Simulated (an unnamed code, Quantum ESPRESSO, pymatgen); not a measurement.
# BaZnF4: a ladder of relaxations against experiment, part 2 of 2

The experiment: a structure determination of BaZnF4 (doi:10.1107/S0108768109027177, 2009; from the Crystallography Open Database) gives coordinates of symmetry Cmc2_1 and, in the standard setting, a = 4.2037 Å, b = 14.5727 Å, c = 5.8482 Å, at 290 K. Of 1 other database entry left by a screen for date, conditions and known doubts (one for each paper, copies merged, outliers from papers on other subjects dropped), 1 agrees within 0.3 % on the edges; its volume differs by -0.5 %. The paper may order the axes otherwise. The calculations give a static lattice, without the thermal and zero-point expansion that the measured cell holds, so a cell somewhat smaller than measured can be the better one. How near does each level of theory come, and at what cost?

Plane-wave DFT relaxations.

So far, conv a (Å): step 2 (PBEsol, the base run) 4.17; step 3 (LDA) 4.13.

**4. PBEsol-D4**

Level of this step: DFT, PBEsol-D4, plane waves, PAW files of the set soft_1, scalar-relativistic, no spin, cell and ions relaxed at zero pressure, no thermal or zero-point expansion; PAW set soft_1 (unnamed code).

Semilocal functionals miss long-range dispersion, so an attractive term is added, which should shrink the cell. D4 scales its coefficients with the atomic charges, which D3 doesn't.

input.yaml

```yaml
crystal:
  lattice:
    - [2.101845, -7.286375, 0.0]
    - [2.101845, 7.286375, 0.0]
    - [0.0, 0.0, 5.84817]
  atoms:
    - { symbol: Ba, position: [0.14741, 0.85259, 0.463] }
    - { symbol: Ba, position: [0.85259, 0.14741, 0.963] }
    - { symbol: Zn, position: [0.58696, 0.41304, 0.0] }
    - { symbol: Zn, position: [0.41304, 0.58696, 0.5] }
    - { symbol: F, position: [0.6978, 0.3022, 0.2004] }
    - { symbol: F, position: [0.3022, 0.6978, 0.7004] }
    - { symbol: F, position: [0.6664, 0.3336, 0.7292] }
    - { symbol: F, position: [0.3336, 0.6664, 0.2292] }
    - { symbol: F, position: [0.5288, 0.4712, 0.3256] }
    - { symbol: F, position: [0.4712, 0.5288, 0.8256] }
    - { symbol: F, position: [0.0807, 0.9193, 0.0085] }
    - { symbol: F, position: [0.9193, 0.0807, 0.5085] }
kpoints:
  mp_grid: { grid: [7, 7, 5] }
scf:
  occupations: { method: fermi_dirac, width: 0.05 }
hamiltonian:
  xc: pbesol
  pseudopotentials: { kind: paw, paw: { folder: soft_1 }, xc_functional: pbe }
  dispersion: d4
relax:
  f_tol: 0.01
  max_steps: 60
  cell: { stress_tol: 0.02 }
output:
  forces: true
  stress: true
```

Command:

```console
dft run input.yaml --threads 4 --pin off --max-ram 8192MiB --backend cpu --events-out ev --progress --plain --runs-dir out
```

Numbers of over 12 decimals in the logs are rounded to 6 here.

The program printed:

```text
[...]
Crystal: 12 atoms, lattice volume = 179.127 Å³
Basis set: ecut = 420 eV, 3457 PW (Γ), exchange–correlation on 108×108×80 points (8 copies of the dense FFT grid, shifted against one another)
Bands: 62, of which v1, the nominal top of the filled ones, is band 50 counted from 1 (49 counted from 0)
Symmetry: 4 space group operations
[...]
- { symbol: F, position: [0.699903, 0.300097, 0.199483] }
    - { symbol: F, position: [0.300097, 0.699903, 0.699483] }
    - { symbol: F, position: [0.668140, 0.331860, 0.725995] }
    - { symbol: F, position: [0.331860, 0.668140, 0.225995] }
    - { symbol: F, position: [0.531030, 0.468970, 0.330892] }
    - { symbol: F, position: [0.468970, 0.531030, 0.830892] }
    - { symbol: F, position: [0.077695, 0.922305, 0.013938] }
    - { symbol: F, position: [0.922305, 0.077695, 0.513938] }
[key lines of the parts left out:]
SCF converged after 7 iterations
Free energy (F): -24706.805784 eV
Fermi energy:    7.147846 eV
P = ⅓ Tr σ = -0.0065 GPa (-0.065 kbar)
```

Run time: 5 min. Hardware: 4 threads of Arm Neoverse N1, shared host; peak memory 0.82 GiB; 20 min of CPU time.

Conventional cell: a = 4.1685 Å (-0.84 %), b = 14.4688 Å (-0.71 %), c = 5.7896 Å (-1.00 %); volume 14.550 Å³ an atom.

PBEsol-D4: volume error -2.5 %, against -1.1 % for PBEsol; the edges move by 0.71 % at most.

**5. r2SCAN-D4**

r2SCAN-D4 changes the functional and adds a dispersion term at once. The cutoff is 500 eV.

input.yaml: that of step 4 with these lines changed.

```diff
@@ -23,4 +23,4 @@
 hamiltonian:
-  xc: pbesol
-  pseudopotentials: { kind: paw, paw: { folder: soft_1 }, xc_functional: pbe }
+  xc: r2scan
+  pseudopotentials: { kind: paw, paw: { folder: soft_1 } }
   dispersion: d4
```

The program printed:

```text
[...]
Crystal: 12 atoms, lattice volume = 179.127 Å³
Basis set: ecut = 500 eV, 4597 PW (Γ), exchange–correlation on 240×240×180 points (64 copies of the dense FFT grid, shifted against one another)
Bands: 62, of which v1, the nominal top of the filled ones, is band 50 counted from 1 (49 counted from 0)
Symmetry: 4 space group operations
[...]
- { symbol: F, position: [0.699149, 0.300851, 0.203596] }
    - { symbol: F, position: [0.300851, 0.699149, 0.703596] }
    - { symbol: F, position: [0.669976, 0.330024, 0.729218] }
    - { symbol: F, position: [0.330024, 0.669976, 0.229218] }
    - { symbol: F, position: [0.527869, 0.472131, 0.322560] }
    - { symbol: F, position: [0.472131, 0.527869, 0.822560] }
    - { symbol: F, position: [0.077928, 0.922072, 0.00863621] }
    - { symbol: F, position: [0.922072, 0.077928, 0.508636] }
[key lines of the parts left out:]
SCF converged after 7 iterations
Free energy (F): -25076.912349 eV
Fermi energy:    7.145743 eV
P = ⅓ Tr σ = -0.0074 GPa (-0.074 kbar)
```

Wall time 6.8 min (4 threads); peak memory 1.4 GiB; 27 min of CPU time.

The PAW files were generated with PBE; the program regenerates their frozen core for this functional.

Conventional cell: a = 4.2101 Å (+0.15 %), b = 14.4386 Å (-0.92 %), c = 5.8006 Å (-0.81 %); volume 14.692 Å³ an atom.

r2SCAN-D4: volume error -1.6 %, against -1.1 % for PBEsol; the edges move by 0.92 % at most.

**6. Side by side**

| run | Δa (%) | Δb (%) | Δc (%) | ΔV (%) | largest atom shift from the start (Å) | wall time |
| --- | --- | --- | --- | --- | --- | --- |
| PBEsol | -0.75 | 0.00 | -0.40 | -1.1 | 0.063 | 5.3 min |
| LDA | -1.71 | -2.80 | -2.60 | -6.9 | 0.068 | 6.2 min |
| PBEsol-D4 | -0.84 | -0.71 | -1.00 | -2.5 | 0.054 | 5 min |
| r2SCAN-D4 | +0.15 | -0.92 | -0.81 | -1.6 | 0.052 | 6.8 min |

Shifts are changes of fractional coordinates times the final cell. The unnamed code times are on 4 threads of Arm Neoverse N1, shared host.

**7. Results**

```yaml
measured_volume: 14.927 Å³ an atom
range_over_the_levels_shown_base_settings: -6.9 to -1.1 %
a_pbesol: 4.1721 Å (measured 4.2037 Å)
b_pbesol: 14.5725 Å (measured 14.5727 Å)
c_pbesol: 5.8248 Å (measured 5.8482 Å)
```

In words: Among the levels shown here at base settings, nearest the measured volume is PBEsol (-1.1 %) and furthest LDA (-6.9 %). Thermal and zero-point motion add to the measured volume, from a few tenths of a percent in stiff or open networks to a few percent in soft salts, soft metals and crystals of the lightest elements, and a static lattice lacks it, so the fair target lies somewhat below the measured value, by an amount that wasn't calculated. The other entries differ from the reference by up to 0.5 % in volume. The order among levels that lie close together is therefore not settled, and convergence was looked at for the base level at most. PBEsol adds 5.8 points of volume to LDA, and both lie below the measurement. Dispersion changes the volume by -1.4 points in PBEsol-D4. No denser mesh or higher cutoff was run at the base level, so convergence in that isn't shown. Among the unnamed-code levels shown, wall times run from 5 min (PBEsol-D4) to 6.8 min (r2SCAN-D4); they depend on the number of relaxation steps and on a shared host as well as on the functional. The series held 3 more runs that this account leaves out, of which 2 didn't finish. A further level at base settings is among them, so «nearest», «furthest» and the ranges hold for the levels shown alone.

[Logs are printed without paths, hosts, clocks, repeated set-up lines and the standing remarks that a program may print on its own settings, such as how far it seeks lower states.]

[Hosts, paths, dates, database ids (printed as entryN), source tags and the programs' standing remarks are cut or masked in the printed files.]

[Quantum ESPRESSO's closing line is left out.]

[This study's Quantum ESPRESSO runs used version 7.5.]
